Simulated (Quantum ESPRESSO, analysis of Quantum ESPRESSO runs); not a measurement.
**Vacancy formation of the monovacancy in Cu (PBE) (Quantum ESPRESSO)**

How near does this set-up come to the measured vacancy formation? Subject: monovacancy in Cu. Set-up: PBE, GBRV 1.5 PBE, 32-site cell, PBE lattice, k: the zone centre alone. The model is a cell of 32 host atoms with 1 Cu taken out. The formation energy is the energy of the cell with the vacancy less that of the same number of atoms in the perfect cell.

What was measured. Vacancy formation energy: 1.28 eV (quoted in “Nonuniversal structure of point defects in face-centered cubic metals”, 2021, Pui-Wai Ma and S. L. Dudarev, quoting earlier work (1991)). Vacancy formation energy: 1.19 eV (quoted in “Vacancy-formation energies for fcc and bcc transition metals”, 1995, T. Korhonen, M. J. Puska, R. M. Nieminen, quoting earlier work (1992)). The runs below try to reproduce this.

Calculated with Quantum ESPRESSO 7.5; Quantum ESPRESSO plane-wave DFT, PBE, GBRV 1.5 PBE potentials; relaxation of all atoms of a defect supercell.

### 1. Set-up

The cell holds 31 atoms: 31 Cu. Cell: a = 7.251 Å, b = 7.251 Å, c = 7.251 Å, α = 90.0°, β = 90.0°, γ = 90.0°. It derives from Cu (space group Fm-3m). Nearest the centre at fractional (0.500, 0.500, 0.500): Cu29 at 2.56 Å, Cu30 at 2.56 Å, Cu31 at 2.56 Å, Cu16 at 2.56 Å, Cu24 at 2.56 Å, Cu15 at 2.56 Å, Cu22 at 2.56 Å, Cu26 at 2.56 Å.

The host's primitive cell comes from a first run (Quantum ESPRESSO plane-wave DFT, PBE, GBRV 1.5 PBE potentials; relaxation of cell and atoms of a defect-free cell): vectors of 2.564, 2.564 and 2.564 Å. That is 11.91 Å³ an atom, 0.9 % over the diffraction cell's volume. The supercell is built on it.

### 2. Relaxation, charge 0

Every later number rests on the structure around the defect, so the atoms are relaxed at the host's lattice first.

File pw.in:

```
&CONTROL
  calculation = 'relax'
  prefix = 'pwscf'
  outdir = './tmp'
  pseudo_dir = './pseudo'
  tprnfor = .true.
  disk_io = 'low'
  nstep = 70
  forc_conv_thr = 0.00078
  etot_conv_thr = 0.0001
/
&SYSTEM
  ibrav = 0
  nat = 31
  ntyp = 1
  ecutwfc = 45
  ecutrho = 360
  nbnd = 383
  occupations = 'smearing'
  smearing = 'mv'
  degauss = 0.00734986
/
&ELECTRONS
  conv_thr = 3d-08
  electron_maxstep = 100
  mixing_beta = 0.5
/
&IONS
  ion_dynamics = 'bfgs'
/
ATOMIC_SPECIES
Cu    63.5460 cu_pbe_v1.2.uspp.F.UPF
CELL_PARAMETERS angstrom
   7.2509055963    0.0000000000    0.0000000000
   0.0000000000    7.2509055963    0.0000000000
   0.0000000000    0.0000000000    7.2509055963
ATOMIC_POSITIONS crystal
Cu     0.0000000000    0.0000000000    0.0000000000
Cu     0.0000000000    0.2500000000    0.2500000000
Cu     0.2500000000    0.0000000000    0.2500000000
Cu     0.2500000000    0.2500000000    0.0000000000
Cu     0.0000000000    0.0000000000    0.5000000000
Cu     0.0000000000    0.2500000000    0.7500000000
Cu     0.2500000000    0.0000000000    0.7500000000
Cu     0.2500000000    0.2500000000    0.5000000000
Cu     0.0000000000    0.5000000000    0.0000000000
Cu     0.0000000000    0.7500000000    0.2500000000
Cu     0.2500000000    0.5000000000    0.2500000000
Cu     0.2500000000    0.7500000000    0.0000000000
Cu     0.0000000000    0.5000000000    0.5000000000
Cu     0.0000000000    0.7500000000    0.7500000000
Cu     0.2500000000    0.5000000000    0.7500000000
Cu     0.2500000000    0.7500000000    0.5000000000
Cu     0.5000000000    0.0000000000    0.0000000000
Cu     0.5000000000    0.2500000000    0.2500000000
Cu     0.7500000000    0.0000000000    0.2500000000
Cu     0.7500000000    0.2500000000    0.0000000000
Cu     0.5000000000    0.0000000000    0.5000000000
Cu     0.5000000000    0.2500000000    0.7500000000
Cu     0.7500000000    0.0000000000    0.7500000000
Cu     0.7500000000    0.2500000000    0.5000000000
Cu     0.5000000000    0.5000000000    0.0000000000
Cu     0.5000000000    0.7500000000    0.2500000000
Cu     0.7500000000    0.5000000000    0.2500000000
Cu     0.7500000000    0.7500000000    0.0000000000
Cu     0.5000000000    0.7500000000    0.7500000000
Cu     0.7500000000    0.5000000000    0.7500000000
Cu     0.7500000000    0.7500000000    0.5000000000
K_POINTS gamma
```

Started as:

```bash
$ OMP_NUM_THREADS=1 mpirun -n 4 pw.x -in pw.in > pw.out
```

Output:

```text
This program is part of the open-source Quantum ESPRESSO suite
     for quantum simulation of materials; please cite
         "P. Giannozzi et al., J. Phys.:Condens. Matter 21 395502 (2009);
         "P. Giannozzi et al., J. Phys.:Condens. Matter 29 465901 (2017);
         "P. Giannozzi et al., J. Chem. Phys. 152 154105 (2020);
          URL
     in publications or presentations arising from this work. More details at

     gamma-point specific algorithms are used
     Message from routine setup:
     using ibrav=0 with symmetry is DISCOURAGED, use correct ibrav instead

     Subspace diagonalization in iterative solution of the eigenvalue problem:
     one sub-group per band group will be used
     scalapack distributed-memory algorithm (size of sub-group:  2*  2 procs)

     --------------------
     sticks:   dense  smooth     PW     G-vecs:    dense   smooth      PW
     Min        1345     674    167                74190    26250    3299
     Max        1348     676    170                74196    26256    3306
     Sum        5385    2701    673               296771   105015   13205

     Using Slab Decomposition

     bravais-lattice index     =            0
     lattice parameter (alat)  =      13.7022  a.u.
     unit-cell volume          =    2572.6064 (a.u.)^3
     number of atoms/cell      =           31
     number of atomic types    =            1
     number of electrons       =       589.00
     number of Kohn-Sham states=          383
     kinetic-energy cutoff     =      45.0000  Ry
     charge density cutoff     =     360.0000  Ry
     scf convergence threshold =      3.0E-08
     mixing beta               =       0.5000
     number of iterations used =            8  plain     mixing
     energy convergence thresh.=      1.0E-04
     force convergence thresh. =      7.8E-04
     Exchange-correlation= SLA  PW   PBE  PBE
                           (   1   4   3   4   0   0   0)
     nstep                     =           70

     celldm(1)=  13.702226  celldm(2)=   0.000000  celldm(3)=   0.000000
     celldm(4)=   0.000000  celldm(5)=   0.000000  celldm(6)=   0.000000

     crystal axes: (cart. coord. in units of alat)
               a(1) = (   1.000000   0.000000   0.000000 )
               a(2) = (   0.000000   1.000000   0.000000 )
               a(3) = (   0.000000   0.000000   1.000000 )

     reciprocal axes: (cart. coord. in units 2 pi/alat)
               b(1) = (  1.000000  0.000000  0.000000 )
               b(2) = (  0.000000  1.000000  0.000000 )
               b(3) = (  0.000000  0.000000  1.000000 )

     PseudoPot. # 1 for Cu read from file:
     cu_pbe_v1.2.uspp.F.UPF
     Pseudo is Ultrasoft + core correction, Zval = 19.0
     Generated by new atomic code, or converted to UPF format
     Using radial grid of  867 points,  6 beta functions with:
                l(1) =   0
                l(2) =   0
                l(3) =   1
                l(4) =   1
                l(5) =   2
                l(6) =   2
     Q(r) pseudized with  8 coefficients,  rinner =    1.150   1.150   1.150
                                                       1.150   1.150

     atomic species   valence    mass     pseudopotential
     Cu               19.00    63.54600     Cu( 1.00)

     48 Sym. Ops., with inversion, found

   Cartesian axes

     site n.     atom                  positions (alat units)
         1        Cu     tau(   1) = (   0.0000000   0.0000000   0.0000000  )
         2        Cu     tau(   2) = (   0.0000000   0.2500000   0.2500000  )
         3        Cu     tau(   3) = (   0.2500000   0.0000000   0.2500000  )
         4        Cu     tau(   4) = (   0.2500000   0.2500000   0.0000000  )
         5        Cu     tau(   5) = (   0.0000000   0.0000000   0.5000000  )
         6        Cu     tau(   6) = (   0.0000000   0.2500000   0.7500000  )
         7        Cu     tau(   7) = (   0.2500000   0.0000000   0.7500000  )
         8        Cu     tau(   8) = (   0.2500000   0.2500000   0.5000000  )
         9        Cu     tau(   9) = (   0.0000000   0.5000000   0.0000000  )
        10        Cu     tau(  10) = (   0.0000000   0.7500000   0.2500000  )
        11        Cu     tau(  11) = (   0.2500000   0.5000000   0.2500000  )
        12        Cu     tau(  12) = (   0.2500000   0.7500000   0.0000000  )
        13        Cu     tau(  13) = (   0.0000000   0.5000000   0.5000000  )
        14        Cu     tau(  14) = (   0.0000000   0.7500000   0.7500000  )
        15        Cu     tau(  15) = (   0.2500000   0.5000000   0.7500000  )
        16        Cu     tau(  16) = (   0.2500000   0.7500000   0.5000000  )
[...]
24        Cu     tau(  24) = (   0.7500000   0.2500000   0.5000000  )
        25        Cu     tau(  25) = (   0.5000000   0.5000000   0.0000000  )
        26        Cu     tau(  26) = (   0.5000000   0.7500000   0.2500000  )
        27        Cu     tau(  27) = (   0.7500000   0.5000000   0.2500000  )
        28        Cu     tau(  28) = (   0.7500000   0.7500000   0.0000000  )
        29        Cu     tau(  29) = (   0.5000000   0.7500000   0.7500000  )
        30        Cu     tau(  30) = (   0.7500000   0.5000000   0.7500000  )
        31        Cu     tau(  31) = (   0.7500000   0.7500000   0.5000000  )

     number of k points=     1  Marzari-Vanderbilt smearing, width (Ry)=  0.0073
                       cart. coord. in units 2pi/alat
        k(    1) = (   0.0000000   0.0000000   0.0000000), wk =   2.0000000

     Dense  grid:   148386 G-vectors     FFT dimensions: (  90,  90,  90)

     Smooth grid:    52508 G-vectors     FFT dimensions: (  60,  60,  60)

     Initial potential from superposition of free atoms

     starting charge     557.9999, renormalised to     589.0000
     Starting wfcs are  403 randomized atomic wfcs

     Self-consistent Calculation

     iteration #  1     ecut=    45.00 Ry     beta= 0.50
     Davidson diagonalization with overlap
     ethr =  1.00E-02,  avg # of iterations =  7.0

     total energy              =  -12433.90437589 Ry
     estimated scf accuracy    <     166.31921764 Ry

     iteration #  2     ecut=    45.00 Ry     beta= 0.50
     Davidson diagonalization with overlap
     ethr =  1.00E-02,  avg # of iterations =  3.0

     total energy              =  -12499.33876436 Ry
     estimated scf accuracy    <     182.41313746 Ry

     iteration #  3     ecut=    45.00 Ry     beta= 0.50
     Davidson diagonalization with overlap
     ethr =  1.00E-02,  avg # of iterations =  2.0

     total energy              =  -12516.79150214 Ry
     estimated scf accuracy    <      11.97496710 Ry

[...]
ethr =  2.12E-12,  avg # of iterations =  1.0

     total energy              =  -12516.75209624 Ry
     estimated scf accuracy    <          2.7E-09 Ry

     iteration # 18     ecut=    45.00 Ry     beta= 0.50
     Davidson diagonalization with overlap
     ethr =  4.59E-13,  avg # of iterations =  2.0

     total energy              =  -12516.75209624 Ry
     estimated scf accuracy    <          3.1E-09 Ry

     iteration # 19     ecut=    45.00 Ry     beta= 0.50
     Davidson diagonalization with overlap
     ethr =  4.59E-13,  avg # of iterations =  1.0

     total energy              =  -12516.75209624 Ry
     estimated scf accuracy    <          5.5E-10 Ry

     iteration # 20     ecut=    45.00 Ry     beta= 0.50
     Davidson diagonalization with overlap
     ethr =  1.00E-13,  avg # of iterations =  1.0

     total energy              =  -12516.75209624 Ry
     estimated scf accuracy    <          1.0E-09 Ry

     iteration # 21     ecut=    45.00 Ry     beta= 0.50
     Davidson diagonalization with overlap
     ethr =  1.00E-13,  avg # of iterations =  1.0

     End of self-consistent calculation

          k = 0.0000 0.0000 0.0000 (  6603 PWs)   bands (ev):

   -97.5652 -97.5628 -97.5628 -97.5628 -97.5608 -97.5608 -97.5607 -97.5589
   -97.5589 -97.5589 -97.5589 -97.5589 -97.4998 -97.4976 -97.4976 -97.4976
   -97.4956 -97.4956 -97.4956 -97.4935 -97.4935 -97.4934 -97.4934 -97.4934
   -97.4287 -97.4287 -97.4285 -97.2532 -97.2532 -97.2531 -97.1702 -54.9829
   -54.9829 -54.9829 -54.9814 -54.9809 -54.9718 -54.9718 -54.9718 -54.9621
   -54.9621 -54.9603 -54.9603 -54.9603 -54.9541 -54.9541 -54.9541 -54.9510
   -54.9510 -54.9510 -54.9416 -54.9416 -54.9416 -54.9311 -54.9311 -54.9231
   -54.9231 -54.9231 -54.9228 -54.9228 -54.9080 -54.9080 -54.9080 -54.9062
   -54.9062 -54.9062 -54.9060 -54.9060 -54.9060 -54.8996 -54.8979 -54.8979
   -54.8979 -54.8953 -54.8946 -54.8899 -54.8899 -54.8899 -54.8852 -54.8852
   -54.8780 -54.8780 -54.8780 -54.8768 -54.8768 -54.8768 -54.8681 -54.8681
   -54.8681 -54.8676 -54.8676 -54.8676 -54.8626 -54.8626 -54.8620 -54.8620
   -54.8620 -54.8615 -54.8615 -54.8557 -54.8548 -54.8548 -54.8548 -54.8486
   -54.8485 -54.8485 -54.7768 -54.7768 -54.7768 -54.7763 -54.7763 -54.7763
   -54.6556 -54.6556 -54.6556 -54.6264 -54.6264 -54.6264 -54.6263 -54.6263
   -54.6263 -54.5567 -54.5567 -54.5567   6.0528   8.6847   8.6847   8.7325
[...]
21.3851  21.3851  21.3851  21.3919  21.3919  21.3919  21.8986  21.8986
    21.8986  22.2647  22.2647  22.4476  23.4804  23.5527  23.5527  23.6359
    23.6359  23.6359  23.9280  23.9280  23.9645  23.9645  23.9645  24.5154
    24.8296  24.8296  24.9004  24.9004  24.9004  24.9146  24.9146  24.9146
    25.0341  25.3019  25.3019  25.3019  26.0663  26.0663  26.0663  26.0860
    26.0860  26.0860  26.1321  26.1321  26.4232  26.4232  26.4232  26.6063
    28.3358  28.3358  28.3358  28.6016  28.6016  28.6016  32.2024  32.2024
    32.2024  32.3303  32.3303  32.3303  32.3531  32.3531  32.3531  32.7336
    32.7336  32.7336  32.8682  32.8682  32.8682  33.6293  33.6306

     the Fermi energy is    14.8124 ev

!    total energy              =  -12516.75209624 Ry
     estimated scf accuracy    <          1.4E-10 Ry
     smearing contrib. (-TS)   =      -0.01780011 Ry
     internal energy E=F+TS    =  -12516.73429613 Ry

     The total energy is F=E-TS. E is the sum of the following terms:
     one-electron contribution =   -8657.76072121 Ry
     hartree contribution      =    4663.50493189 Ry
     xc contribution           =   -1202.05424416 Ry
     ewald contribution        =   -7320.42426265 Ry

     convergence has been achieved in  21 iterations

     Forces acting on atoms (cartesian axes, Ry/au):

     atom    1 type  1   force =     0.00000000    0.00000000    0.00000000
     atom    2 type  1   force =     0.00000000    0.00002523    0.00002523
     atom    3 type  1   force =     0.00002523    0.00000000    0.00002523
     atom    4 type  1   force =     0.00002523    0.00002523    0.00000000
     atom    5 type  1   force =     0.00000000    0.00000000    0.00000000
     atom    6 type  1   force =     0.00000000    0.00002523   -0.00002523
     atom    7 type  1   force =     0.00002523    0.00000000   -0.00002523
     atom    8 type  1   force =     0.00007636    0.00007636    0.00000000
     atom    9 type  1   force =     0.00000000    0.00000000    0.00000000
     atom   10 type  1   force =     0.00000000   -0.00002523    0.00002523
     atom   11 type  1   force =     0.00007636    0.00000000    0.00007636
     atom   12 type  1   force =     0.00002523   -0.00002523    0.00000000
     atom   13 type  1   force =     0.00000000    0.00000000    0.00000000
     atom   14 type  1   force =    -0.00000000   -0.00002523   -0.00002523
     atom   15 type  1   force =     0.00007636    0.00000000   -0.00007636
     atom   16 type  1   force =     0.00007636   -0.00007636   -0.00000000
[...]
atom   24 type  1   force =    -0.00007636    0.00007636    0.00000000
     atom   25 type  1   force =     0.00000000    0.00000000    0.00000000
     atom   26 type  1   force =     0.00000000   -0.00007636    0.00007636
     atom   27 type  1   force =    -0.00007636    0.00000000    0.00007636
     atom   28 type  1   force =    -0.00002523   -0.00002523   -0.00000000
     atom   29 type  1   force =     0.00000000   -0.00007636   -0.00007636
     atom   30 type  1   force =    -0.00007636    0.00000000   -0.00007636
     atom   31 type  1   force =    -0.00007636   -0.00007636    0.00000000

     Total force =     0.000394     Total SCF correction =     0.000074
     SCF correction compared to forces is large: reduce conv_thr to get better values
     Energy error            =      5.5E-05 Ry
     Gradient error          =      7.6E-05 Ry/Bohr

     bfgs converged in   5 scf cycles and   4 bfgs steps
     (criteria: energy <  1.0E-04 Ry, force <  7.8E-04 Ry/Bohr)

     End of BFGS Geometry Optimization

     Final energy             =  -12516.7520962354 Ry

     File ./tmp/pwscf.bfgs deleted, as requested
Begin final coordinates

ATOMIC_POSITIONS (crystal)
Cu               0.0000000000        0.0000000000        0.0000000000
Cu              -0.0000000000        0.2516798488        0.2516798488
Cu               0.2516798488        0.0000000000        0.2516798488
Cu               0.2516798488        0.2516798488        0.0000000000
Cu               0.0000000000        0.0000000000        0.5000000000
Cu               0.0000000000        0.2516798488        0.7483201512
Cu               0.2516798488        0.0000000000        0.7483201512
Cu               0.2493974378        0.2493974378        0.5000000000
Cu               0.0000000000        0.5000000000        0.0000000000
Cu              -0.0000000000        0.7483201512        0.2516798488
Cu               0.2493974378        0.5000000000        0.2493974378
Cu               0.2516798488        0.7483201512        0.0000000000
Cu               0.0000000000        0.5000000000        0.5000000000
Cu               0.0000000000        0.7483201512        0.7483201512
Cu               0.2493974378        0.5000000000        0.7506025622
Cu               0.2493974378        0.7506025622        0.5000000000
[...]
Cu               0.7506025622        0.2493974378        0.5000000000
Cu               0.5000000000        0.5000000000        0.0000000000
Cu               0.5000000000        0.7506025622        0.2493974378
Cu               0.7506025622        0.5000000000        0.2493974378
Cu               0.7483201512        0.7483201512       -0.0000000000
Cu               0.5000000000        0.7506025622        0.7506025622
Cu               0.7506025622        0.5000000000        0.7506025622
Cu               0.7506025622        0.7506025622        0.5000000000
End final coordinates

=------------------------------------------------------------------------------=
   JOB DONE.
=------------------------------------------------------------------------------=
```

The job ended after 4.9 min (4 MPI ranks of Arm Neoverse V1, shared host; peak memory 0.87 GiB; 20 min of CPU time).

The run converged, but on settings that a careful run would not use, so its numbers are not the defect's.

[end of part 1 of 2]

[Logs are printed without paths, hosts, clocks, repeated set-up lines and the standing remarks that a program may print on its own settings, such as how far it seeks lower states.]

[Hosts, paths, dates, database ids (printed as entryN), source tags and the programs' standing remarks are cut or masked in the printed files.]

[For some hosts the program warned that the k-mesh of the response run may be too coarse for force constants and the static dielectric constant; such warnings are not shown here.]
